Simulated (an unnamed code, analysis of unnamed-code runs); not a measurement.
## V_Cl (site 2) in AlCl3 (C2/m), charge 0

Wanted: the geometry of V_Cl (site 2) at charge 0 in AlCl3 (C2/m), and the states that it brings. We take a cell of 64 host atoms with 1 Cl taken out.

Program: the unnamed code. Level of theory: plane-wave PAW DFT, LDA; relaxation and single points of a defect supercell. Results are calculated unless marked as measured.

### 1. Starting point

The cell holds 63 atoms: 16 Al and 47 Cl. Cell: a = 11.684 Å, b = 11.684 Å, c = 11.979 Å, α = 99.1°, β = 99.1°, γ = 120.0°. It derives from AlCl3 (space group C2/m). Nearest the centre at fractional (0.535, 0.713, 0.384): Al57 at 2.30 Å, Al25 at 2.30 Å, Cl32 at 3.13 Å, Cl3 at 3.26 Å, Cl19 at 3.27 Å, Cl39 at 3.27 Å, Cl23 at 3.27 Å, Cl60 at 3.35 Å.

Structure file:

```xyz
63
Lattice="5.8451 -10.1164 -0.0046 5.8451 10.1164 -0.0046 -3.7713 0.0000 11.3699" Properties=species:S:1:pos:R:3 pbc="T T T"
Al    2.9225   -3.3729   -0.0023
Al    2.9225    3.3729   -0.0023
Cl    3.1187    0.0000    4.3553
Cl    0.8407    0.0000    1.3250
Cl    3.9599    1.7935    1.3109
Cl   -0.0005    1.7935    4.3694
Cl   -0.0005   -1.7935    4.3694
Cl    3.9599   -1.7935    1.3109
Al    1.0369   -3.3729    5.6826
Al    1.0369    3.3729    5.6826
Cl    1.2331    0.0000   10.0403
Cl   -1.0449    0.0000    7.0099
Cl    2.0742    1.7935    6.9959
Cl   -1.8861    1.7935   10.0543
Cl   -1.8861   -1.7935   10.0543
Cl    2.0742   -1.7935    6.9959
Al    5.8451    1.6853   -0.0046
Al    5.8451    8.4311   -0.0046
Cl    6.0413    5.0582    4.3530
Cl    3.7632    5.0582    1.3227
Cl    6.8824    6.8517    1.3086
Cl    2.9221    6.8517    4.3670
Cl    2.9221    3.2647    4.3670
Cl    6.8824    3.2647    1.3086
Al    3.9594    1.6853    5.6803
Al    3.9594    8.4311    5.6803
Cl    4.1556    5.0582   10.0379
Cl    1.8776    5.0582    7.0076
Cl    4.9968    6.8517    6.9936
Cl    1.0364    6.8517   10.0520
Cl    1.0364    3.2647   10.0520
Cl    4.9968    3.2647    6.9936
Al    5.8451   -8.4311   -0.0046
Al    5.8451   -1.6853   -0.0046
Cl    6.0413   -5.0582    4.3530
Cl    3.7632   -5.0582    1.3227
Cl    6.8824   -3.2647    1.3086
Cl    2.9221   -3.2647    4.3670
Cl    2.9221   -6.8517    4.3670
Cl    6.8824   -6.8517    1.3086
Al    3.9594   -8.4311    5.6803
Al    3.9594   -1.6853    5.6803
Cl    4.1556   -5.0582   10.0379
Cl    1.8776   -5.0582    7.0076
Cl    4.9968   -3.2647    6.9936
Cl    1.0364   -3.2647   10.0520
Cl    1.0364   -6.8517   10.0520
Cl    4.9968   -6.8517    6.9936
Al    8.7676   -3.3729   -0.0070
Al    8.7676    3.3729   -0.0070
Cl    8.9638    0.0000    4.3507
Cl    6.6858    0.0000    1.3203
Cl    9.8050    1.7935    1.3063
Cl    5.8446   -1.7935    4.3647
Cl    9.8050   -1.7935    1.3063
Al    6.8820   -3.3729    5.6780
Al    6.8820    3.3729    5.6780
Cl    7.0782    0.0000   10.0356
Cl    4.8001    0.0000    7.0053
Cl    7.9193    1.7935    6.9912
Cl    3.9590    1.7935   10.0497
Cl    3.9590   -1.7935   10.0497
Cl    7.9193   -1.7935    6.9912
```

Screening for the image-charge correction: ε∞ = (3.40, 3.40, 3.03), ε0 = (6.45, 6.46, 3.66), computed on the host (DFPT, PBEsol, on the LDA cell), and a cell off the functional's own equilibrium shifts the ionic part.

The cell's shortest repeat is 11.7 Å.

The total moment is held at 1 μB.

### 2. Relaxing the atoms, LDA

Each atom starts 0.08 Å or so off its site in a random direction. Forces are taken at the zone centre alone. The electron count is odd, so at least one spin is unpaired; this run locks the moment at 1 μB.

q0_M1.relax_smeared/input.yaml reads:

```yaml
crystal:
  lattice:
    - [2.92254081, -5.05822434, -0.00231931]
    - [2.92254081, 5.05822434, -0.00231931]
    - [-1.88564401, 0.0, 5.68493488]
  atoms:
    - { symbol: Al, position: [0.83340909, 0.16659091, 0.0] }
    - { symbol: Al, position: [0.16659091, 0.83340909, 0.0] }
    - { symbol: Cl, position: [0.78092304, 0.78092304, 0.7667538] }
    - { symbol: Cl, position: [0.21907696, 0.21907696, 0.2332462] }
    - { symbol: Cl, position: [0.57478119, 0.92934732, 0.23121234] }
    - { symbol: Cl, position: [0.07065268, 0.42521881, 0.76878766] }
    - { symbol: Cl, position: [0.42521881, 0.07065268, 0.76878766] }
    - { symbol: Cl, position: [0.92934732, 0.57478119, 0.23121234] }
  supercell: [2, 2, 2]
  defects: [{ vacancy: 53 }]
basis:
  ecutwfc: 420
  xc_grid: 2
hamiltonian:
  xc: lda
kpoints:
  mp_grid: { grid: [1, 1, 1] }
magnetization:
  spin_polarized: true
  initial_magnetization: 1
  spin_locking: { lock_magnetization: hard }
scf:
  occupations: { method: fermi_dirac, width: 0.01 }
  max_iter: 60
output:
  forces: true
  charged_corrections: { epsilon: [3.4, 3.4, 3.03], static_epsilon: [6.45, 6.46, 3.66] }
relax:
  f_tol: 0.01
  max_steps: 80
  random_displacement: { amplitude: 0.08, seed: 8 }
checkpoint:
  write: "../q0_M1.relax_smeared.run"
  compress: false
  write_wavefunctions: true
  write_every: 100000
```

Command:

```
$ dft run input.yaml --threads 4 --pin off --max-ram 7536MiB --backend cpu --events-out ev --progress --plain --runs-dir out
```

Numbers of over 12 decimals in the logs are rounded to 6 here.

The program printed:

```text
[... repeated set-up lines and file paths are left out, and long positions are rounded to six places ...]
Engine: dft, x86_64-unknown-linux-gnu
Pseudopotentials: kind: paw
Pseudopotential: Al, paw, valence charge 3, recommended cutoff 420 eV (normal), Al.paw
Pseudopotential: Cl, paw, valence charge 7, recommended cutoff 420 eV (normal), Cl.paw
Functional definition: SPW92
  exchange = slater_x
  correlation = pw_c
Crystal: 63 atoms, lattice volume = 1344.280 Å³
Basis set: ecut = 420 eV, 26281 PW (Γ), exchange–correlation on 160×160×162 points (8 copies of the dense FFT grid, shifted against one another)
Bands: 252, of which v1, the nominal top of the filled ones, is band 189 counted from 1 (188 counted from 0)
Symmetry: 1 space group operations
k-points: 1
Non-local potential: Al, projectors of the file, l = 0: 2, l = 1: 2, l = 2: 1
Non-local potential: Cl, projectors of the file, l = 0: 2, l = 1: 2, l = 2: 2
PAW form: soft (Blöchl's): semilocal exchange-correlation on the pseudo side does not see the compensation charge
PAW frozen core: Al, regenerated for the run's functional, and the local potential with it (the file was generated under x = pbe(κ = 0.804, μ = 0.219515), c = pbe(β = 0.066725))
PAW frozen core: Cl, regenerated for the run's functional, and the local potential with it (the file was generated under x = pbe(κ = 0.804, μ = 0.219515), c = pbe(β = 0.066725))
PAW one-centre angular grid: Al, 110 points (default); XC on 64 Gauss nodes
PAW one-centre angular grid: Cl, 110 points (default); XC on 64 Gauss nodes
Starting moments: Σ|m| = 1 μB on 63 of 63 sites
Initial wavefunctions: pseudopotential atomic-orbital guess
Functional: x = slater, c = lda
SCF iter   1: F=—  HF=-57377.134100 eV  |F-HF|=—  |Δ(HF+E_count)|=         —  Δρ=1.61e-2 (↑1.59e-2 ↓1.61e-2)  dr2=1.99e1  dr2_m=6.39e-2  M=1.000 μB ∫|m|=1.015 μB  β_m=0.30  ethr=3.10e-3  ⟨swp⟩=6.0  Hψ=2124  notcnv=0  defer=98
preconditioner: auto → Resta (q_TF=auto, 2.207 Å⁻¹)  ε∞=3.4  [insulator: Δε(μ)=1.333 eV  Ē_g=12.600 eV  σ=0.010 eV  W_gap=1.00  n_scr=238 (ndim 8)  ℏωp=19.7 eV  f_vac=0.013  D(μ)=0.00/eV (n_scr^D=0)  ε∞_Penn≈3.4]
spin=Collinear: Resta preconditioning applied to the charge; magnetization (m = ρ↑ − ρ↓) channel mixes plain (no charge-response kernel on spin).
SCF iter   2: F=—  HF=-57373.154973 eV  |F-HF|=—  |Δ(HF+E_count)|=    3.98e0  Δρ=1.06e-2 (↑1.05e-2 ↓1.06e-2)  dr2=7.87e0  dr2_m=3.35e-2  M=1.000 μB ∫|m|=1.014 μB  β_m=0.55  ethr=3.10e-3  ⟨swp⟩=3.0  Hψ=856  notcnv=0  defer=108
SCF iter   3: F=—  HF=-57370.718205 eV  |F-HF|=—  |Δ(HF+E_count)|=    2.44e0  Δρ=2.15e-3 (↑2.14e-3 ↓2.15e-3)  dr2=1.65e-1  dr2_m=1.16e-3  M=1.000 μB ∫|m|=1.024 μB  β_m=0.78  ethr=2.09e-3  ⟨swp⟩=2.0  Hψ=696  notcnv=0  defer=109
SCF iter   4: F=—  HF=-57370.693014 eV  |F-HF|=—  |Δ(HF+E_count)|=   2.52e-2  Δρ=2.65e-4 (↑2.64e-4 ↓2.65e-4)  dr2=6.31e-3  dr2_m=5.59e-6  M=1.000 μB ∫|m|=1.028 μB  β_m=0.86  ethr=4.38e-5  ⟨swp⟩=2.5  Hψ=777  notcnv=0  defer=114
SCF iter   5: F=—  HF=-57370.692569 eV  |F-HF|=—  |Δ(HF+E_count)|=   4.45e-4  Δρ=7.91e-5 (↑7.81e-5 ↓7.91e-5)  dr2=4.39e-4  dr2_m=1.13e-6  M=1.000 μB ∫|m|=1.028 μB  β_m=0.90  ethr=1.67e-6  ⟨swp⟩=2.0  Hψ=763  notcnv=0  defer=114
SCF iter   6: F=—  HF=-57370.693613 eV  |F-HF|=—  |Δ(HF+E_count)|=   1.04e-3  Δρ=2.55e-5 (↑2.50e-5 ↓2.55e-5)  dr2=6.87e-5  dr2_m=9.02e-8  M=1.000 μB ∫|m|=1.028 μB  β_m=0.91  ethr=1.16e-7  ⟨swp⟩=2.0  Hψ=767  notcnv=0  defer=114
SCF iter   7: F=—  HF=-57370.693618 eV  |F-HF|=—  |Δ(HF+E_count)|=   5.27e-6  Δρ=7.07e-6 (↑7.07e-6 ↓6.97e-6)  dr2=5.59e-6  dr2_m=3.83e-9  M=1.000 μB ∫|m|=1.028 μB  β_m=0.89  ethr=1.82e-8  ⟨swp⟩=2.0  Hψ=671  notcnv=0  defer=114
SCF iter   8: F=-57370.693618 eV  HF=-57370.693618 eV  |F-HF|=1.86e-7  |Δ(HF+E_count)|=   1.41e-7  Δρ=2.32e-6 (↑2.30e-6 ↓2.32e-6)  dr2=4.76e-7  dr2_m=5.04e-10  M=1.000 μB ∫|m|=1.028 μB  ethr=6.63e-10  ⟨swp⟩=3.5  Hψ=1227  notcnv=0
SCF 1 converged in 8 iterations: F = -57370.693618 eV  dr2 = 4.76e-7
  greatest PAW one-centre occupation: 0.903 electrons in one spin orbital (limit 2), on the Cl atom at site 31 (counted from 0), in its partial waves of l = 0
relax step   1: F+E_penalty+E_count = -57370.69361806 eV  Δ(F+E_penalty+E_count) = +0.000e0 eV  max|allowed force component| = 1.309e0 eV/Å  Δτ_max = 0.0000 Å  (8 SCF iters, dr2 threshold 2.50e-6 eV, accepted)
[... the SCF cycles and remarks between the steps are left out from here to the last step ...]
relax step   2: F+E_penalty+E_count = -57371.84693786 eV  Δ(F+E_penalty+E_count) = -1.153e0 eV  max|allowed force component| = 6.506e-1 eV/Å  Δτ_max = 0.1936 Å  (5 SCF iters, dr2 threshold 1.00e-4 eV, accepted)
relax step   3: F+E_penalty+E_count = -57372.23389491 eV  Δ(F+E_penalty+E_count) = -3.870e-1 eV  max|allowed force component| = 4.387e-1 eV/Å  Δτ_max = 0.2000 Å  (6 SCF iters, dr2 threshold 2.65e-5 eV, accepted)
relax step   4: F+E_penalty+E_count = -57372.25558406 eV  Δ(F+E_penalty+E_count) = -2.169e-2 eV  max|allowed force component| = 3.531e-1 eV/Å  Δτ_max = 0.1611 Å  (6 SCF iters, dr2 threshold 4.75e-5 eV, accepted)
relax step   5: F+E_penalty+E_count = -57372.29389203 eV  Δ(F+E_penalty+E_count) = -3.831e-2 eV  max|allowed force component| = 4.562e-2 eV/Å  Δτ_max = 0.0702 Å  (5 SCF iters, dr2 threshold 5.67e-5 eV, accepted)
relax step   6: F+E_penalty+E_count = -57372.29389249 eV  Δ(F+E_penalty+E_count) = -4.539e-7 eV  max|allowed force component| = 4.568e-2 eV/Å  Δτ_max = 0.0000 Å  (4 SCF iters, accepted)
relax step   7: F+E_penalty+E_count = -57372.29502079 eV  Δ(F+E_penalty+E_count) = -1.128e-3 eV  max|allowed force component| = 2.598e-2 eV/Å  Δτ_max = 0.0376 Å  (6 SCF iters, dr2 threshold 1.30e-7 eV, accepted)
relax step   8: F+E_penalty+E_count = -57372.29555305 eV  Δ(F+E_penalty+E_count) = -5.323e-4 eV  max|allowed force component| = 3.504e-3 eV/Å  Δτ_max = 0.0171 Å  (5 SCF iters, dr2 threshold 2.18e-7 eV, accepted)
iter 1 solved again at ethr=1.26e-11 eV; its pass at ethr=3.10e-3 eV (dr2=4.74e-8 eV) is discarded
SCF iter   1: F=—  HF=-57372.295553 eV  |F-HF|=—  |Δ(HF+E_count)|=         —  Δρ=7.47e-7 (↑6.89e-7 ↓7.47e-7)  dr2=4.73e-8  dr2_m=3.16e-10  M=1.000 μB ∫|m|=1.026 μB  β_m=0.30  ethr=1.26e-11  ⟨swp⟩=1.0  Hψ=1400  notcnv=0  defer=114
SCF iter   2: F=-57372.295553 eV  HF=-57372.295553 eV  |F-HF|=1.53e-10  |Δ(HF+E_count)|=  8.22e-10  Δρ=5.56e-7 (↑5.17e-7 ↓5.56e-7)  dr2=2.76e-8  dr2_m=1.76e-10  M=1.000 μB ∫|m|=1.026 μB  ethr=1.25e-11  ⟨swp⟩=2.5  Hψ=795  notcnv=0
SCF 9 converged in 2 iterations: F = -57372.295553 eV  dr2 = 2.76e-8
relax step   9: F+E_penalty+E_count = -57372.29555305 eV  Δ(F+E_penalty+E_count) = -5.588e-9 eV  max|allowed force component| = 3.506e-3 eV/Å  Δτ_max = 0.0000 Å  (2 SCF iters, accepted)
NSCF: frozen V_eff on 1 k-points
the band table was solved once a step of the walk had ended and its energy, with any forces and stress, was formed, with the checks that follow a solve (2462 applications of the Hamiltonian). They found nothing against the state; [...]
SCF converged after 2 iterations
Magnetization: 1.0000 μB (189.0000 up, 188.0000 down)
Absolute magnetization: 1.0279 μB (∫|ρ↑−ρ↓|, with the PAW one-centre terms)
Spin contamination: 0.0012 ħ² per cell (⟨S²⟩ above its minimum at these occupations)
Per-site moments (μB) at R_I (Å): [(0.000531417, 0.948456), (0.000180926, 0.948921), (0.017568, 0.947775), [... 60 left out ...]
Free energy (F): -57372.295553 eV
Harris-Foulkes:  -57372.295553 eV  (|F-HF|=1.53e-10)
Internal energy: -57372.295553 eV  (E = F + TS)
E sigma→0 (E₀):  -57372.295553 eV
Fermi energy:    5.627968 (↑ 6.178129, ↓ 4.225147) eV
--- Per-component energies (eV) ---
  E_band       = -993.765480
  E_kinetic    = 8009.087917
  E_local      = -11961.214713  (includes V_loc(G=0)·N_el)
  E_nonlocal   = 1575.947078
  E_hartree    = 3778.843361
  E_xc         = -5626.713571
  E_vxc        = -6203.824252  (∫ρ·V_xc dr)
  E_paw        = -36471.981785  (= ΣΔE_a)
  E_vpaw       = 28.545528  (= ΣTr[D̂ρ^β])
  E_aug_tail   = 0.004629  (compensation charges beyond the density's cutoff)
  E_ewald      = -16686.113045
  E_core_change = 9.844576  (= ΣΔE_core)
  E_smearing   = -0.000000  (= −TS)
  E_closure    = -0.000000  (closes the sum)
  Σ components = -57372.295553   (vs F -57372.295553, Δ=0.00e0)
--- Forces (eV/Å), atoms counted from 1 ---
  atom   1  Al     0.00043725     0.00063946     0.00095359
  atom   2  Al    -0.00006074    -0.00009007     0.00051622
  atom   3  Cl     0.00153034     0.00317356     0.00080715
  [... 15 atoms left out ...]
  atom  19  Cl    -0.00056078    -0.00079289    -0.00132701
  [... 3 atoms left out ...]
  atom  23  Cl     0.00129884    -0.00026618    -0.00033777
  atom  24  Cl     0.00130173     0.00074798    -0.00163491
  atom  25  Al    -0.00124254    -0.00350597    -0.00136710
  [... 6 atoms left out ...]
  atom  32  Cl    -0.00152666     0.00066131     0.00055507
  [... 6 atoms left out ...]
  atom  39  Cl    -0.00247047    -0.00063219     0.00099149
  [... 17 atoms left out ...]
  atom  57  Al     0.00056406     0.00047743    -0.00027837
  [... 1 atom left out ...]
  atom  59  Cl     0.00060732     0.00008268    -0.00115604
  atom  60  Cl     0.00136020    -0.00154952    -0.00024188
  [... 3 atoms left out ...]
  max |Σ_I F_I| component: 2.44e-6 eV/Å
--- Band table (eV) ---
  k-point 0 ↑: bands = ["-12.6013", "-12.4358", "-12.1150", "-12.1004", [... 244 left out ...] "11.3474", "11.3532", "11.3979", "11.4533"]
  k-point 0 ↓: bands = ["-12.5981", "-12.4306", "-12.1123", "-12.0960", [... 244 left out ...] "11.3613", "11.3682", "11.4112", "11.4606"]
--- Relaxed structure (9 steps of the walk, 9 accepted, 0 SCFs on fresh bases) ---
  F+E_penalty+E_count = -57372.29555305 eV   max|allowed force component| = 3.506e-3 eV/Å
  atoms:
    - { symbol: Al, position: [0.415685, 0.082612, 0.000320] }
    - { symbol: Al, position: [0.081830, 0.415834, -0.000686] }
    - { symbol: Cl, position: [0.399944, 0.409312, 0.379415] }
    [... 15 atoms left out ...]
    - { symbol: Cl, position: [0.386860, 0.885618, 0.384071] }
    [... 3 atoms left out ...]
    - { symbol: Cl, position: [0.214002, 0.540609, 0.385327] }
    - { symbol: Cl, position: [0.462886, 0.785734, 0.115584] }
    - { symbol: Al, position: [0.419710, 0.595792, 0.505410] }
    [... 6 atoms left out ...]
    - { symbol: Cl, position: [0.459495, 0.791880, 0.629919] }
    [... 6 atoms left out ...]
    - { symbol: Cl, position: [0.702248, 0.014785, 0.380726] }
    [... 17 atoms left out ...]
    - { symbol: Al, position: [0.575413, 0.907548, 0.505285] }
    [... 1 atom left out ...]
    - { symbol: Cl, position: [0.613198, 0.616744, 0.616006] }
    - { symbol: Cl, position: [0.783336, 0.956470, 0.614665] }
    [... 3 atoms left out ...]
```

Elapsed: 47 s, on 4 threads of Intel Xeon Platinum 8488C (Sapphire Rapids), shared host; peak memory 2.1 GiB; 3 min of CPU time.

The steps of the relaxation:

| step | energy less that of the first step (eV) | largest force component (eV/Å) |
| --- | --- | --- |
| 1 | 0.0000 | 1.3090 |
| 2 | -1.1533 | 0.6506 |
| 3 | -1.5403 | 0.4387 |
| 4 | -1.5620 | 0.3531 |
| 5 | -1.6003 | 0.0456 |
| 6 | -1.6003 | 0.0457 |
| 7 | -1.6014 | 0.0260 |
| 8 | -1.6019 | 0.0035 |
| 9 | -1.6019 | 0.0035 |

The atoms that moved most (Å, from the sites as typed, ahead of the random displacement, the mean shift of all atoms taken out):

```
atom      dx      dy      dz  length
 Cl3   0.189   0.089  -0.040   0.213
Cl32  -0.049   0.092   0.168   0.198
Cl39  -0.158  -0.109  -0.037   0.195
Al25   0.079   0.090   0.066   0.137
Al57  -0.111  -0.019   0.065   0.130
Cl59   0.074   0.030  -0.002   0.080
Cl60  -0.060  -0.048  -0.006   0.077
Cl16   0.033   0.037  -0.048   0.069
```

The largest force component ends at 0.0035 eV/Å, within the tolerance of 0.01 eV/Å. The energy fell by 1.60 eV, counted from the randomly displaced start.

Neighbours of the ideal centre at the end:

```csv
atom,distance (Å)
Al57,2.277
Al25,2.278
Cl3,3.061
Cl39,3.077
Cl19,3.255
Cl23,3.258
Cl60,3.297
Cl59,3.314
Cl32,3.328
```

[end of part 1 of 2]

[Logs are printed without paths, hosts, clocks, repeated set-up lines and the standing remarks that a program may print on its own settings, such as how far it seeks lower states.]

[Hosts, paths, dates, database ids (printed as entryN), source tags and the programs' standing remarks are cut or masked in the printed files.]

[A defect's name tells the site on which it was built; relaxed atoms can leave that site.]

[For some hosts the program warned that the k-mesh of the response run may be too coarse for force constants and the static dielectric constant; such warnings are not shown here.]
